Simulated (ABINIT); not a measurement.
# GaN (F-43m): G0W0 in ABINIT against the plane-wave cutoff, part 2 of 2

How does the gap of GaN (F-43m) converge in the plane-wave cutoff?

ABINIT 10.8.3; PBE and many-body steps on it, plane waves. Known limits of the many-body steps: not at the basis limit; exchange with frozen shells missing; no spin-orbit coupling.

So far. Step 5 (Empty states on the mesh, 6×6×6 mesh, 122 bands): On this mesh the gap is 1.758 eV. Step 6 (Screening, 6×6×6 mesh, 114 bands, screening to 261.2 eV): Local fields lower ε∞ by 7 %.

## (8) Screening, 6×6×6 mesh, 114 bands, screening to 261.2 eV

This step: RPA screening on PBE, plane waves, norm-conserving pseudopotentials.

run.abi reads:

```
acell 3*1.0 Angstrom
rprim 
  0.000000000000 2.253500607500 2.253500607500
  2.253500607500 0.000000000000 2.253500607500
  2.253500607500 2.253500607500 0.000000000000
ntypat 2
znucl 31 7
natom 2
typat 1 2
xred 
  0.000000000000 0.000000000000 0.000000000000
  0.750000000000 0.750000000000 0.750000000000
pp_dirpath "pseudos"
pseudos "Ga.upf, N.upf"
ecut 29
ngkpt 6 6 6
nshiftk 1
shiftk 0 0 0
kptopt 1
chksymbreak 0
istwfk *1
occopt 1
irdwfk 1
optdriver 3
nband 114
ecuteps 9.6
inclvkb 2
awtr 1
symchi 1
indata_prefix "in"
outdata_prefix "out"
tmpdata_prefix "tmp"
```

Started as:

```sh
$ OMP_NUM_THREADS=1 mpirun -n 8 abinit run.abi > log
```

What it wrote:

```text
.Version 10.8.3 of ABINIT. v10.8.2 released Aug 2026.

 Symmetries : space group F-4 3 m (#216); Bravais cF (face-center cubic)
[... echo of the input left out ...]
== DATASET  1 ==================================================================
-   mpi_nproc: 8, omp_nthreads: 1 (-1 if OMP is not activated)

--- !DatasetInfo
iteration_state: {dtset: 1, }
dimensions: {natom: 2, nkpt: 16, mband: 114, nsppol: 1, nspinor: 1, nspden: 1, mpw: 1167, }
cutoff_energies: {ecut:  29.0, pawecutdg:  -1.0, }
electrons: {nelect:   1.80000000E+01, charge:   0.00000000E+00, occopt:   1.00000000E+00, tsmear:   1.00000000E-02, }

 SCREENING: Calculation of the susceptibility and dielectric matrices

 Based on a program developped by R.W. Godby, V. Olevano, G. Onida, and L. Reining.
 Incorporated in ABINIT by V. Olevano, G.-M. Rignanese, and M. Torrent.
.Using double precision arithmetic ; gwpc =  8

[... cell and pseudopotentials left out ...]
--------------------------------------------------------------------------------

 ==== K-mesh for the wavefunctions ====
 Number of points in the irreducible wedge :    16
[... list of points left out ...]
 Together with 24 symmetry operations and time-reversal symmetry
 yields   216 points in the full Brillouin Zone.

 ==== Q-mesh for the screening function ====
 Number of points in the irreducible wedge :    16
[... list of points left out ...]
 Together with 24 symmetry operations and time-reversal symmetry
 yields   216 points in the full Brillouin Zone.

 setmesh: FFT mesh size selected  =    24x   24x   24
          total number of points  =        13824

 vcoul_init : cutoff-mode = AUXILIARY_FUNCTION
 q-points for optical limit:   1
     1)      0.000010    0.000020    0.000030

- screening: taking advantage of time-reversal symmetry
- Maximum band index for partially occupied states nbvw = 9
- Remaining bands to be divided among processors   nbcw = 105
- Number of bands treated by each node ~13

 Number of electrons calculated from density =   18.0000; Expected =   18.0000
 average of density, n =  0.116539
 r_s =    1.2700
 omega_plasma =   32.9300 [eV]

 calculating chi0 at frequencies [eV] :
  1    0.000000E+00    0.000000E+00
  2    0.000000E+00    3.293002E+01

--------------------------------------------------------------------------------
  q-point number  1        q = ( 0.000000, 0.000000, 0.000000) [r.l.u.]
--------------------------------------------------------------------------------
[... chi0 elements left out ...]
 For q-point:  0.000010 0.000020 0.000030
  dielectric constant =   6.4385
  dielectric constant without local fields =   6.9359

  Average fulfillment of the sum rule on Im[epsilon] for q-point    1 :     84.98  [%]
[... wings left out ...]
  q-point number  2        q = ( 0.166667, 0.000000, 0.000000) [r.l.u.]
--------------------------------------------------------------------------------
[... chi0 elements left out ...]
  Average fulfillment of the sum rule on Im[epsilon] for q-point    2 :    114.48  [%]

 [... 14 further q-points ...]
```

Wall time 52 s (8 MPI ranks of Arm Neoverse V2, shared host); peak memory 1.3 GiB; 6.9 min of CPU time.

Numbers from this step:

| Quantity | Value |
| --- | --- |
| ε∞ with local fields, on this mesh, along the program's q direction | 6.439 |
| the same without local fields | 6.936 |
| plasma frequency | 32.93 eV |
| plane waves in the screening matrix | 229 |

## (9) 29 Ha

The self-energy is evaluated for the states that the input lists, and the levels follow from it, in one-shot runs by the linearised quasiparticle equation.

This step: G0W0 on PBE, plane waves, norm-conserving pseudopotentials.

run.abi: that of step 8 with these lines changed.

```diff
@@ -23,8 +23,15 @@
 irdwfk 1
-optdriver 3
+optdriver 4
 nband 114
+gwcalctyp 0
+ecutsigx 29
+symsigma 1
+nkptgw 1
+kptgw 
+  0.0000000000 0.0000000000 0.0000000000
+bdgw 
+  7 13
 ecuteps 9.6
-inclvkb 2
-awtr 1
-symchi 1
+irdscr 1
+ppmodel 1
 indata_prefix "in"
```

What it wrote:

```text
.Version 10.8.3 of ABINIT. v10.8.2 released Aug 2026.

 Symmetries : space group F-4 3 m (#216); Bravais cF (face-center cubic)
[... echo of the input left out ...]
== DATASET  1 ==================================================================
-   mpi_nproc: 8, omp_nthreads: 1 (-1 if OMP is not activated)

--- !DatasetInfo
iteration_state: {dtset: 1, }
dimensions: {natom: 2, nkpt: 16, mband: 114, nsppol: 1, nspinor: 1, nspden: 1, mpw: 1167, }
cutoff_energies: {ecut:  29.0, pawecutdg:  -1.0, }
electrons: {nelect:   1.80000000E+01, charge:   0.00000000E+00, occopt:   1.00000000E+00, tsmear:   1.00000000E-02, }

 SIGMA: Calculation of the GW corrections

 Based on a program developped by R.W. Godby, V. Olevano, G. Onida, and L. Reining.
 Incorporated in ABINIT by V. Olevano, G.-M. Rignanese, and M. Torrent.
.Using double precision arithmetic ; gwpc =  8

[... cell and pseudopotentials left out ...]
--------------------------------------------------------------------------------

 ==== K-mesh for the wavefunctions ====
 Number of points in the irreducible wedge :    16
[... list of points left out ...]
 Together with 24 symmetry operations and time-reversal symmetry
 yields   216 points in the full Brillouin Zone.

 ==== Q-mesh for screening function ====
 Number of points in the irreducible wedge :    16
[... list of points left out ...]
 Together with 24 symmetry operations and time-reversal symmetry
 yields   216 points in the full Brillouin Zone.

 vcoul_init : cutoff-mode = AUXILIARY_FUNCTION
 q-points for optical limit:   1
     1)      0.000010    0.000020    0.000030
 setmesh: FFT mesh size selected  =    30x   30x   30
          total number of points  =        27000

 Number of electrons calculated from density =   18.0000; Expected =   18.0000
[...]
number of q-points in BZ                          216
 number of frequencies for dSigma/dE                 9
 frequency step for dSigma/dE [eV]                0.25
 number of omega for Sigma on real axis              0
 max omega for Sigma on real axis  [eV]           0.00
 zcut for avoiding poles [eV]                     0.10

 EPSILON^-1 parameters (SCR file):
 dimension of the eps^-1 matrix on file            229
 dimension of the eps^-1 matrix used               229
 number of plane-waves for wavefunctions          1139
 number of bands                                   114
 number of q-points in IBZ                          16
 number of frequencies                               2
 number of real frequencies                          1
 number of imag frequencies                          1

 matrix elements of self-energy operator (all in [eV])

 Perturbative Calculation

--- !SelfEnergy_ee
iteration_state: {dtset: 1, }
kpoint     : [   0.000,    0.000,    0.000, ]
spin       : 1
KS_gap     :    1.737
QP_gap     :    2.062
Delta_QP_KS:    0.325
data: !SigmaeeData |
     Band     E0 <VxcDFT>   SigX SigC(E0)      Z dSigC/dE  Sig(E)    E-E0       E
        7   5.344 -18.351 -21.247   2.660   0.796  -0.257 -18.539  -0.188   5.156
        8   5.344 -18.351 -21.247   2.660   0.796  -0.257 -18.539  -0.188   5.156
        9   5.344 -18.351 -21.247   2.660   0.796  -0.257 -18.539  -0.188   5.156
       10   7.081 -13.894  -9.993  -3.735   0.820  -0.220 -13.757   0.137   7.218
       11  15.678 -12.145  -7.204  -4.879   0.832  -0.202 -12.093   0.052  15.730
       12  15.678 -12.145  -7.204  -4.879   0.832  -0.202 -12.093   0.052  15.730
       13  15.678 -12.145  -7.204  -4.879   0.832  -0.202 -12.093   0.052  15.730

== END DATASET(S) ==============================================================
================================================================================

 -outvars: echo values of variables after computation  --------
           etotal      0.0000000000E+00
            nband         114
             nkpt          16
          spgroup         216
 [... the other variables as echoed above ...]

 Calculation completed.
```

Wall time 5.4 s (8 MPI ranks); peak memory 1.2 GiB.

This step gave:

```yaml
g0w0_gap_on_the_points_computed: 2.062 eV
starting_gap_on_the_mesh: 1.737 eV
k_of_the_valence_top: 0, 0, 0
k_of_the_conduction_bottom: 0, 0, 0
z_at_the_valence_top: 0.796
z_at_the_conduction_bottom: 0.82
least_direct_g0w0_gap_on_the_computed_points: 2.062 eV
```

The gap on the mesh goes from 1.74 eV to 2.06 eV, a correction of +0.33 eV.

## (10) Screening, 6×6×6 mesh, 114 bands, screening to 261.2 eV

This step: RPA screening on PBE, plane waves, norm-conserving pseudopotentials.

run.abi: that of step 9 with these lines changed.

```diff
@@ -14,3 +14,3 @@
 pseudos "Ga.upf, N.upf"
-ecut 29
+ecut 36
 ngkpt 6 6 6
@@ -23,15 +23,8 @@
 irdwfk 1
-optdriver 4
+optdriver 3
 nband 114
-gwcalctyp 0
-ecutsigx 29
-symsigma 1
-nkptgw 1
-kptgw 
-  0.0000000000 0.0000000000 0.0000000000
-bdgw 
-  7 13
 ecuteps 9.6
-irdscr 1
-ppmodel 1
+inclvkb 2
+awtr 1
+symchi 1
 indata_prefix "in"
```

What it wrote:

```text
.Version 10.8.3 of ABINIT. v10.8.2 released Aug 2026.

 Symmetries : space group F-4 3 m (#216); Bravais cF (face-center cubic)
[... echo of the input left out ...]
== DATASET  1 ==================================================================
-   mpi_nproc: 8, omp_nthreads: 1 (-1 if OMP is not activated)

--- !DatasetInfo
iteration_state: {dtset: 1, }
dimensions: {natom: 2, nkpt: 16, mband: 114, nsppol: 1, nspinor: 1, nspden: 1, mpw: 1639, }
cutoff_energies: {ecut:  36.0, pawecutdg:  -1.0, }
[...]
--------------------------------------------------------------------------------
[... chi0 elements left out ...]
 For q-point:  0.000010 0.000020 0.000030
  dielectric constant =   6.3868
  dielectric constant without local fields =   6.8827

  Average fulfillment of the sum rule on Im[epsilon] for q-point    1 :     84.96  [%]
[... wings left out ...]
  q-point number  2        q = ( 0.166667, 0.000000, 0.000000) [r.l.u.]
--------------------------------------------------------------------------------
[... chi0 elements left out ...]
  Average fulfillment of the sum rule on Im[epsilon] for q-point    2 :    114.31  [%]

 [... 14 further q-points ...]
```

Run time: 49 s. Hardware: 8 MPI ranks; peak memory 1.4 GiB.

Numbers from this step:

| Quantity | Value |
| --- | --- |
| ε∞ with local fields, on this mesh, along the program's q direction | 6.387 |
| the same without local fields | 6.883 |
| plasma frequency | 32.93 eV |
| plane waves in the screening matrix | 229 |

## (11) 36 Ha

This step: G0W0 on PBE, plane waves, norm-conserving pseudopotentials.

run.abi: that of step 10 with these lines changed.

```diff
@@ -23,8 +23,15 @@
 irdwfk 1
-optdriver 3
+optdriver 4
 nband 114
+gwcalctyp 0
+ecutsigx 36
+symsigma 1
+nkptgw 1
+kptgw 
+  0.0000000000 0.0000000000 0.0000000000
+bdgw 
+  7 13
 ecuteps 9.6
-inclvkb 2
-awtr 1
-symchi 1
+irdscr 1
+ppmodel 1
 indata_prefix "in"
```

What it wrote:

```text
.Version 10.8.3 of ABINIT. v10.8.2 released Aug 2026.

 Symmetries : space group F-4 3 m (#216); Bravais cF (face-center cubic)
[... echo of the input left out ...]
== DATASET  1 ==================================================================
-   mpi_nproc: 8, omp_nthreads: 1 (-1 if OMP is not activated)

--- !DatasetInfo
iteration_state: {dtset: 1, }
dimensions: {natom: 2, nkpt: 16, mband: 114, nsppol: 1, nspinor: 1, nspden: 1, mpw: 1639, }
cutoff_energies: {ecut:  36.0, pawecutdg:  -1.0, }
[...]
11  15.678 -12.135  -7.192  -4.880   0.833  -0.201 -12.082   0.053  15.731
       12  15.678 -12.135  -7.192  -4.880   0.833  -0.201 -12.082   0.053  15.731
       13  15.678 -12.135  -7.192  -4.880   0.833  -0.201 -12.082   0.053  15.731

== END DATASET(S) ==============================================================
================================================================================

 -outvars: echo values of variables after computation  --------
           etotal      0.0000000000E+00
            nband         114
             nkpt          16
          spgroup         216
 [... the other variables as echoed above ...]

 Calculation completed.
```

Elapsed: 5.7 s, on 8 MPI ranks; peak memory 1.2 GiB.

This step gave:

* G0W0 gap on the points computed: 2.107 eV
* starting gap on the mesh: 1.759 eV
* k of the valence top: 0, 0, 0
* k of the conduction bottom: 0, 0, 0
* least direct G0W0 gap on the computed points: 2.107 eV

Against the run before, the gap moves by +0.045 eV.

## (12) Screening, 6×6×6 mesh, 114 bands, screening to 261.2 eV

This step: RPA screening on PBE, plane waves, norm-conserving pseudopotentials.

run.abi: that of step 11 with these lines changed.

```diff
@@ -14,3 +14,3 @@
 pseudos "Ga.upf, N.upf"
-ecut 36
+ecut 45
 ngkpt 6 6 6
@@ -23,15 +23,8 @@
 irdwfk 1
-optdriver 4
+optdriver 3
 nband 114
-gwcalctyp 0
-ecutsigx 36
-symsigma 1
-nkptgw 1
-kptgw 
-  0.0000000000 0.0000000000 0.0000000000
-bdgw 
-  7 13
 ecuteps 9.6
-irdscr 1
-ppmodel 1
+inclvkb 2
+awtr 1
+symchi 1
 indata_prefix "in"
```

What it wrote:

```text
.Version 10.8.3 of ABINIT. v10.8.2 released Aug 2026.

 Symmetries : space group F-4 3 m (#216); Bravais cF (face-center cubic)
[... echo of the input left out ...]
== DATASET  1 ==================================================================
-   mpi_nproc: 8, omp_nthreads: 1 (-1 if OMP is not activated)

--- !DatasetInfo
iteration_state: {dtset: 1, }
dimensions: {natom: 2, nkpt: 16, mband: 114, nsppol: 1, nspinor: 1, nspden: 1, mpw: 2252, }
cutoff_energies: {ecut:  45.0, pawecutdg:  -1.0, }
[...]
--------------------------------------------------------------------------------
[... chi0 elements left out ...]
 For q-point:  0.000010 0.000020 0.000030
  dielectric constant =   6.3867
  dielectric constant without local fields =   6.8827

  Average fulfillment of the sum rule on Im[epsilon] for q-point    1 :     85.01  [%]
[... wings left out ...]
  q-point number  2        q = ( 0.166667, 0.000000, 0.000000) [r.l.u.]
--------------------------------------------------------------------------------
[... chi0 elements left out ...]
  Average fulfillment of the sum rule on Im[epsilon] for q-point    2 :    114.38  [%]

 [... 14 further q-points ...]
```

The job ended after 64 s (8 MPI ranks; peak memory 1.7 GiB).

Numbers from this step:

```
ε∞ with local fields, on this mesh, along the program's q direction : 6.387
the same without local fields                                       : 6.883
plasma frequency                                                    : 32.93 eV
plane waves in the screening matrix                                 : 229
```

## (13) 45 Ha

This step: G0W0 on PBE, plane waves, norm-conserving pseudopotentials.

run.abi: that of step 12 with these lines changed.

```diff
@@ -23,8 +23,15 @@
 irdwfk 1
-optdriver 3
+optdriver 4
 nband 114
+gwcalctyp 0
+ecutsigx 45
+symsigma 1
+nkptgw 1
+kptgw 
+  0.0000000000 0.0000000000 0.0000000000
+bdgw 
+  7 13
 ecuteps 9.6
-inclvkb 2
-awtr 1
-symchi 1
+irdscr 1
+ppmodel 1
 indata_prefix "in"
```

What it wrote:

```text
.Version 10.8.3 of ABINIT. v10.8.2 released Aug 2026.

 Symmetries : space group F-4 3 m (#216); Bravais cF (face-center cubic)
[... echo of the input left out ...]
== DATASET  1 ==================================================================
-   mpi_nproc: 8, omp_nthreads: 1 (-1 if OMP is not activated)

--- !DatasetInfo
iteration_state: {dtset: 1, }
dimensions: {natom: 2, nkpt: 16, mband: 114, nsppol: 1, nspinor: 1, nspden: 1, mpw: 2252, }
cutoff_energies: {ecut:  45.0, pawecutdg:  -1.0, }
[...]
11  15.677 -12.135  -7.192  -4.880   0.833  -0.201 -12.082   0.053  15.730
       12  15.677 -12.135  -7.192  -4.880   0.833  -0.201 -12.082   0.053  15.730
       13  15.677 -12.135  -7.192  -4.880   0.833  -0.201 -12.082   0.053  15.730

== END DATASET(S) ==============================================================
================================================================================

 -outvars: echo values of variables after computation  --------
           etotal      0.0000000000E+00
            nband         114
             nkpt          16
          spgroup         216
 [... the other variables as echoed above ...]

 Calculation completed.
```

Run time: 5.9 s. Hardware: 8 MPI ranks; peak memory 1.3 GiB.

Numbers from this step:

```yaml
g0w0_gap_on_the_points_computed: 2.116 eV
starting_gap_on_the_mesh: 1.758 eV
k_of_the_valence_top: 0, 0, 0
k_of_the_conduction_bottom: 0, 0, 0
least_direct_g0w0_gap_on_the_computed_points: 2.116 eV
```

Against the run before, the gap moves by +0.009 eV.

## (14) Side by side

Times are wall times on 8 MPI ranks of Arm Neoverse V2, shared host, good to a factor of about two. A run's time includes the screening step that it read.

```
  run   mesh  bands  screening cutoff (eV)  DFT gap (eV)  gap on the mesh (eV)  direct (eV)  ε∞ used  time
22 Ha  6×6×6    114                  261.2         1.627                 1.908        1.908     6.81  59 s
29 Ha  6×6×6    114                  261.2         1.737                 2.062        2.062     6.44  58 s
36 Ha  6×6×6    114                  261.2         1.759                 2.107        2.107     6.39  55 s
45 Ha  6×6×6    114                  261.2         1.758                 2.116        2.116     6.39  70 s
```

## (15) Summary of results

| Quantity | Value |
| --- | --- |
| 22 Ha | 1.908 eV |
| 29 Ha | 2.062 eV |
| 36 Ha | 2.107 eV |
| 45 Ha | 2.116 eV |
| known limits | not at the basis limit; exchange with frozen shells missing; no spin-orbit coupling |

What this shows: The setting moved: plane-wave cutoff. From 22 Ha to 45 Ha the gap moves by +0.21 eV. It holds to 0.03 eV from 36 Ha on. Bands and screening cutoff are coupled, so a series along one setting does not show full convergence. Bands and cutoff are finite, so the gap is not at the basis limit. The miss can reach some tenths of an eV and take either sign; the mesh is an error of its own. In the G0W0 runs levels were corrected at 1 k point alone, so a gap called «on the mesh» is the least over those, and an edge elsewhere would be missed. The norm-conserving file of at least one element keeps a d shell over frozen s and p shells of the same row. Exchange with those shells is missing from the self-energy, an error of 0.3 to 0.9 eV in cases checked, whose sign depends on which edge lies on those atoms. The many-body steps are scalar-relativistic: spin-orbit coupling is not in them.

[Paths, hosts, dates, memory and timing lines, banners, echoed tables and standing remarks are left out of the program output.]

[Logs are printed without paths, hosts, clocks, repeated set-up lines and the standing remarks that a program may print on its own settings, such as how far it seeks lower states.]

[Runs of the session that timed out or met a known fault of the program may be left out.]

[Hosts, paths, dates, database ids (printed as entryN), source tags and the programs' standing remarks are cut or masked in the printed files.]

[G0W0 gaps are taken among the corrected bands and points alone; a level outside them can change the order at an edge.]

[Where the unnamed code stands beside ABINIT at settings called matched, ABINIT's density can come from a denser mesh and the files from another edition; pairs whose starting gaps differed by over 0.03 eV were left out, so agreement reads better than it is.]
